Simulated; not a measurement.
# AlN (Fm-3m): phonons and vibrational spectra, part 2 of 2

The cell of AlN (Fm-3m) is at rest. What are its phonons? After the zone centre comes a 4×4×4 q mesh on a 12×12×12 k mesh.

DFT LDA, scalar-relativistic, plane waves, PAW; PAW set soft_1.

So far. Step 2 (Modes at Γ): Before it was imposed, the acoustic sum rule was missed by 2.0e-4 eV/Å² and the charge sum rule by 2.7e-6 e. Small misses are needed for a sound result but don't prove that mesh and cutoff are converged. The lowest optical mode is real, 478 cm⁻¹.

## Step 3: The dispersion

Stability and thermal properties need the whole zone. Linear response on a 4×4×4 q mesh gives force constants as far as a supercell of that size would, and the tensors from the zone-centre run are typed in so that the long-range dipole term is interpolated apart.

The input, input.yaml:

```yaml
crystal:
  lattice:
    - [0.0, 2.0050964203, 2.0050964203]
    - [2.0050964203, 0.0, 2.0050964203]
    - [2.0050964203, 2.0050964203, 0.0]
  atoms:
    - { symbol: Al, position: [0.5, 0.5, 0.5] }
    - { symbol: "N", position: [0.0, 0.0, 0.0] }
kpoints:
  mp_grid: { grid: [12, 12, 12] }
hamiltonian:
  xc: lda
  pseudopotentials: { kind: paw, paw: { folder: soft_1 }, xc_functional: pbe }
scf:
  occupations: { method: fixed }
output:
  eigenvalues: true
phonons:
  method: dfpt
  qmesh: [4, 4, 4]
  temperatures: { t_max: 1000, t_step: 50 }
  qpath:
    path:
      - [[0.0, 0.0, 0.0], [0.5, 0.0, 0.5], [0.625, 0.25, 0.625]]
      - [[0.375, 0.375, 0.75], [0.0, 0.0, 0.0], [0.5, 0.5, 0.5], [0.5, 0.25, 0.75], [0.5, 0.0, 0.5]]
    npoints: 10
  non_analytic_term:
    high_frequency_dielectric_tensor: [[5.0367, 0.0, 0.0], [0.0, 5.0367, 0.0], [0.0, 0.0, 5.0367]]
    born_effective_charges:
      - { species: Al, tensor: [[2.9538, 0.0, 0.0], [0.0, 2.9538, 0.0], [0.0, 0.0, 2.9538]] }
      - { species: "N", tensor: [[-2.9538, 0.0, 0.0], [0.0, -2.9538, 0.0], [0.0, 0.0, -2.9538]] }
    source: "zone-centre run at this cell"
```

On the command line:

```console
dft run input.yaml --threads 4 --pin off --max-ram 10240MiB --backend cpu --events-out ev --progress --plain --runs-dir out
```

Numbers of over 12 decimals in the logs are rounded to 6 here.

Output:

```text
[...]
Crystal: 2 atoms, lattice volume = 16.123 Å³
Basis set: ecut = 420 eV, 331 PW (Γ), exchange–correlation on 40×40×40 points (8 copies of the dense FFT grid, shifted against one another)
Bands: 8, of which v1, the nominal top of the filled ones, is band 4 counted from 1 (3 counted from 0)
Symmetry: 48 space group operations
k-points: 72 of 1728
[...]
SCF iter   1: F=—  HF=-890.756167 eV  |F-HF|=—  |Δ(HF+E_count)|=         —  Δρ=1.31e-1  dr2=3.08e0  ethr=3.10e-3  ⟨swp⟩=4.0  Hψ=3634  notcnv=0  defer=99
[...]
SCF iter   7: F=-889.663327 eV  HF=-889.663327 eV  |F-HF|=2.39e-12  |Δ(HF+E_count)|=  3.37e-10  Δρ=2.50e-7  dr2=5.66e-12  ethr=1.00e-12  ⟨swp⟩=5.1  Hψ=3432  notcnv=0
SCF 1 converged in 7 iterations: F = -889.663327 eV  dr2 = 5.66e-12
[...]
NSCF: frozen V_eff on 72 k-points
[...]
DFPT response loops at q = (0, 0, 0) (fractional): preconditioner auto → none (the input reference at scf.mixing.eps_inf says where Resta's filter doesn't serve); β = 0.50; Broyden in place of MSR1
[...]
SCF converged after 7 iterations
Free energy (F): -889.663327 eV
[...]
Internal energy: -889.663327 eV  (E = F + TS)
E sigma→0 (E₀):  -889.663327 eV
Fermi energy:    11.282477 eV
[...]
--- Band table (eV; the first three rows and the last of 72) ---
[...]
--- Phonons (Γ-DFPT): 2 representative perturbations + reference (Σ response iterations 7) ---
  ASR residual: 1.761e-4 → 0.000e0 eV/Å²; symmetrization residual: 5.374e-7 eV/Å²
  ASR residual per site (eV/Å²): 3.07e-5 1.76e-4
  Γ frequencies (cm⁻¹): 0.00 0.00 0.00 478.11 478.11 478.11
--- Phonons (arbitrary-q DFPT): 8 irreducible q on the 4×4×4 mesh ---
  q = [0.0000, 0.0000, 0.0000] (star 1, of the zone-centre solve; hermiticity 1.39e-7, symmetrization 1.39e-14): -0.00 0.00 0.00 478.11 478.11 478.11
  q = [0.0000, 0.0000, 0.2500] (star 8, 2 solved perturbations on 936 of 1728 k-point pairs; hermiticity 5.02e-8, symmetrization 1.36e-14): 219.85 219.85 435.14 476.49 476.49 861.46
[...]
q = [0.0000, 0.2500, 0.2500] (star 6, 4 solved perturbations in 1608 linear systems a pass and spin channel, the states on 510 of 1728 k-point pairs; hermiticity 1.12e-7, symmetrization 8.03e-15): 273.95 273.95 390.06 534.45 534.45 791.08
[...]
sum rule: each row above includes the acoustic sum rule's correction from the zone centre's row sums; it moved no ω² by more than (1.85 cm⁻¹)²
  mesh force constants: q→R imaginary residual 1.76e-18; ASR residual 1.761e-4 → 0.000e0 eV/Å²; symmetrization residual 1.776e-14 eV/Å²
  interpolated dispersion: 63 rows × 6 modes
  density of states and harmonic sums: on the 28×28×28 q-mesh, interpolated from the force constants of a 4×4×4 supercell (with the dipole–dipole term of supplied tensors)
  largest difference from the sums on the solved wave vectors: F 6.21e-3 eV, S 1.04e-5 and C_V 3.91e-6 eV/K
  zero-point energy: 0.185724 eV/cell   skipped modes (ω ≤ 0): 3   left out of the sums: 2.28e-5 of the cell's modes: C_V's classical limit lies that fraction below 3 k_B per atom; for a crystal, a wire or a layer, F and S can be off by more, and a phonons.interpolated_qmesh denser along its periods is the remedy for the sampling
```

Run time: 33 s. Hardware: 4 threads of Arm Neoverse V1, shared host; peak memory 0.78 GiB.

This step gave:

* sum-rule residual before enforcement: 1.76e-4 eV/Å²
* lowest frequency on the path: 0 cm⁻¹
* highest frequency on the path or at a solved wavevector: 895.5 cm⁻¹
* mean frequency: 499.3 cm⁻¹
* Debye temperature (second moment): 976 K
* logarithmic mean frequency: 470.5 cm⁻¹
* lowest mode on the q mesh (acoustic modes at Γ apart): 219.8 cm⁻¹
* zero-point energy per atom: 92.86 meV
* heat capacity at 300 K: 15.81 J/(mol atoms K)
* vibrational entropy at 300 K: 10.11 J/(mol atoms K)

Frequencies (cm⁻¹) solved at each irreducible wavevector; negative means imaginary. Frequencies by wavevector, by row:

```csv
q in reciprocal lattice units,star,mode 1,mode 2,mode 3,mode 4,mode 5,mode 6
0 0 0,1,0,0,0,478.1,478.1,478.1
0 0 0.25,8,219.8,219.8,435.1,476.5,476.5,861.5
0 0 -0.5,4,310.8,310.8,459.7,459.7,688.5,764
0 0.25 0.25,6,273.9,273.9,390.1,534.5,534.5,791.1
0 0.25 -0.5,24,322.9,372.2,520,532.5,610.9,739.1
0 0.25 -0.25,12,293.8,378.7,480.6,511.8,616.1,766.7
0 -0.5 -0.5,3,334.3,334.3,476.2,581.3,581.3,731.6
0.25 -0.5 -0.25,6,398.2,425.9,425.9,608.8,673.5,673.5
```

Interpolated from a 4×4×4 q mesh, with the LO-TO term (at Γ the limit along the path; where Γ stands inside the path, tables give the limit on arrival). Phonon branches along the path, in cm⁻¹:

```csv
point,branch 1,branch 2,branch 3,branch 4,branch 5,branch 6
Γ,0,0,0,478,478,896
halfway,274,274,390,534,534,791
X,334,334,476,581,581,732
halfway,337,372,470,571,611,726
U,339,449,450,543,670,708
jump to K,339,449,450,543,670,708
halfway,237,327,450,467,557,817
Γ,0,0,0,478,478,896
halfway,220,220,435,476,476,862
L,311,311,460,460,688,764
halfway,331,371,515,551,620,739
W,398,426,426,609,674,674
halfway,369,370,464,595,609,720
X,334,334,476,581,581,732
```

The phonon branches as a text plot (rows in cm⁻¹):

```
    877 |***                      ***********
    840 |   ***                  *           **
    802 |      *               **              *
    765 |       **           **                 ******
    728 |         ********  *                         ***    ****
    690 |                 **                     **      ****
    653 |                ** *                   *  **  *** *
    616 |              **    **                *     **  ******
    578 |        ********      *              *               ***
    541 |      **        **     **                   ****
    504 |  ****            *****  ***        *     **** *
    466 |**      **********  ************************       *****
    429 |       *        * *                *            ***
    392 |      *        *   ***  *                     *******
    354 |             ******   *           *        *****     ***
    317 |    **  ******     *** * **            *******
    280 |   *  **              * *        *   **
    243 |    **                 *            *
    205 |   *                    ****    *  *
    168 |  *                      ***      *
    131 |  *                              *
     93 | *                         **  **
     56 | *                          *  *
     19 |*                            **
         Γ           X  U|K            Γ         L        W     X
```

Tetrahedra on a 28×28×28 mesh, mean over bins of 10 cm-1. Interpolated from a 4×4×4 q mesh. Table of phonon density of states by wavenumber; read off at these points:

wavenumber (cm⁻¹), phonon density of states (1/cm⁻¹/cell) and a bar:
```
        5     0.0000 
       25     0.0000 
       55     0.0001 
       75     0.0002 
      105     0.0003 
      125     0.0005 #
      145     0.0007 #
      175     0.0012 #
      195     0.0017 ##
      225     0.0027 ###
      245     0.0038 ####
      265     0.0054 ######
      295     0.0100 ###########
      315     0.0182 ####################
      335     0.0211 #######################
      345     0.0162 ##################
      365     0.0107 ############
      385     0.0084 #########
      415     0.0059 ######
      435     0.0029 ###
      465     0.0153 #################
      475     0.0275 ##############################
      485     0.0210 #######################
      515     0.0182 ####################
      535     0.0173 ###################
      555     0.0125 ##############
      585     0.0100 ###########
      605     0.0077 ########
      635     0.0076 ########
      655     0.0057 ######
      675     0.0025 ###
      705     0.0047 #####
      725     0.0117 #############
      755     0.0085 #########
      775     0.0058 ######
      795     0.0043 #####
      825     0.0030 ###
      845     0.0024 ###
      875     0.0014 ##
      895     0.0002
```

Phonopy on the run's constants, 21x21x21 mesh, Gaussian sigma 6.7 cm-1. Interpolated from a 4×4×4 q mesh. The partial phonon density of states by wavenumber; read off at these points; values in 1/cm⁻¹/cell:

```csv
wavenumber (cm⁻¹),Al,N
0.0,1.0e-5,1.0e-5
25.0,0,0
50.0,6.9e-5,3.0e-5
75.0,8.9e-5,4.3e-5
100.0,3.2e-4,1.5e-4
125.0,2.2e-4,9.6e-5
150.0,7.4e-4,3.1e-4
175.0,9.0e-4,3.2e-4
200.0,0.00126,4.0e-4
225.0,0.00218,6.0e-4
250.0,0.00317,6.4e-4
275.0,0.00577,9.2e-4
300.0,0.0110,9.5e-4
325.0,0.0182,8.8e-4
333.3,0.0191,9.4e-4
350.0,0.0139,6.2e-4
375.0,0.00934,4.4e-4
400.0,0.00674,3.1e-4
425.0,0.00420,4.1e-4
450.0,0.00380,7.8e-4
475.0,0.0120,0.0120
487.2,0.00849,0.0128
500.0,0.00760,0.0115
525.0,0.00566,0.0115
550.0,0.00328,0.0112
575.0,0.00120,0.00987
600.0,0.00133,0.00674
625.0,0.00186,0.00655
650.0,9.0e-4,0.00503
675.0,4.1e-4,0.00236
700.0,2.1e-5,0.00354
725.0,1.6e-4,0.0107
729.8,2.3e-4,0.0111
750.0,5.5e-4,0.00828
775.0,9.1e-4,0.00500
800.0,9.7e-4,0.00310
825.0,8.8e-4,0.00216
850.0,7.2e-4,0.00154
875.0,4.7e-4,9.4e-4
900.0,5.0e-5,9.7e-5
925.0,0,0
```

Second derivatives of the energy by pair, one row for each kind of neighbour of each atom listed. Each entry sums the pair over the periodic images of the supercell that the q mesh stands for, and in a polar crystal it holds the long-range dipole part too. Force constants by pair, by row:

```csv
atom,neighbour,distance (Å),third of the trace (eV/Å²),along the pair's line (eV/Å²)
Al1,itself,0,17.73,–
Al1,N,2.005,-2.035,-2.004
Al1,Al,2.836,-0.1712,-3.659
Al1,N,3.473,-0.0901,0.912
Al1,Al,4.01,-0.6335,-1.535
Al1,N,4.484,0.114,0.7024
Al1,Al,4.911,-0.0651,-0.4864
Al1,Al,5.671,0.0843,-0.4855
Al1,N,6.015,0.0665,0.2887
N2,itself,0,19.09,–
N2,Al,2.005,-2.035,-2.004
N2,N,2.836,-0.5847,-3.051
N2,Al,3.473,-0.0901,0.912
N2,N,4.01,0.0103,-0.4506
N2,Al,4.484,0.114,0.7024
N2,N,4.911,-0.0671,-0.3836
N2,N,5.671,-0.3103,-1.075
N2,Al,6.015,0.0665,0.2887
```

Harmonic thermodynamic functions per atom, from the density of states. Interpolated from a 4×4×4 q mesh. Thermodynamic functions, by row:

```csv
T (K),F_vib (meV/atom),S (J/mol-atom/K),C_V (J/mol-atom/K)
0,92.86,0,0
50,92.86,0.056,0.212
100,92.7,0.733,2.437
200,90.05,4.809,10.22
300,82.33,10.11,15.81
400,69.2,15.14,19
500,51.15,19.59,20.84
600,28.78,23.5,21.97
700,2.6,26.95,22.7
800,-26.95,30.01,23.2
900,-59.51,32.77,23.54
1000,-94.78,35.26,23.8
```

Harmonic mean-square displacement, third of the trace. Interpolated from a 4×4×4 q mesh. Mean square displacements, by row:

```csv
T (K),Al1 U_eq (Å²),N2 U_eq (Å²)
0,0.00172,0.00218
100,0.00179,0.00223
300,0.00272,0.00279
600,0.00475,0.00435
```

Symmetry leaves 8 wavevectors to solve. The lowest mode among them, the acoustic zeros apart, lies at q = (0, 0, 0.25) and is real, 220 cm⁻¹.

## Step 4: What came out

| Item | Value |
| --- | --- |
| space group (within 0.01 Å) | Fm-3m |
| volume per atom | 8.06 Å³ |
| gap on the k-mesh | 4.71 eV |
| highest optical mode at the zone centre (no LO-TO term) | 478 cm⁻¹ |
| top of the zone-centre spectrum with the field | 896 cm⁻¹ |
| lowest optical zone-centre mode | 478 cm⁻¹ |
| mean high-frequency dielectric constant | 5.04 |
| mean static dielectric constant | 17.7 |
| largest Born charge (third of the trace) | 2.95 e |
| lowest mode on the q mesh (acoustic modes at Γ apart) | 220 cm⁻¹ |
| highest frequency on the path or at a solved wavevector | 896 cm⁻¹ |
| zero-point energy per atom | 92.9 meV |
| heat capacity at 300 K | 15.8 J/(mol atoms K) |
| vibrational entropy at 300 K | 10.1 J/(mol atoms K) |
| Debye temperature (second moment) | 976 K |
| imaginary modes on the 4×4×4 q mesh | none |

**Reading.** The structure is a minimum as far as tested: no mode is imaginary at the 8 irreducible wavevectors of the 4×4×4 mesh, and the softest away from the acoustic zeros lies at 220 cm⁻¹. Without the field, the optical modes at Γ form one degenerate level at 478 cm⁻¹. The highest mode in this list at Γ, 478.1 cm⁻¹, has its largest share on N (66 % of the kinetic energy). With the macroscopic field of the longitudinal modes the top of the zone-centre spectrum lies at 896 cm⁻¹, against 478 cm⁻¹ without it. Lattice motion raises the mean dielectric constant from 5.037 to 17.67. The strongest infrared line is at 478 cm⁻¹. No mode is Raman active to first order. The PAW files were made for PBE and serve the other functionals too. These are harmonic frequencies at zero temperature: anharmonic shifts, linewidths and thermal expansion are left out.

[Logs are printed without paths, hosts, clocks, repeated set-up lines and the standing remarks that a program may print on its own settings, such as how far it seeks lower states.]

[Hosts, paths, dates, database ids (printed as entryN), source tags and the programs' standing remarks are cut or masked in the printed files.]
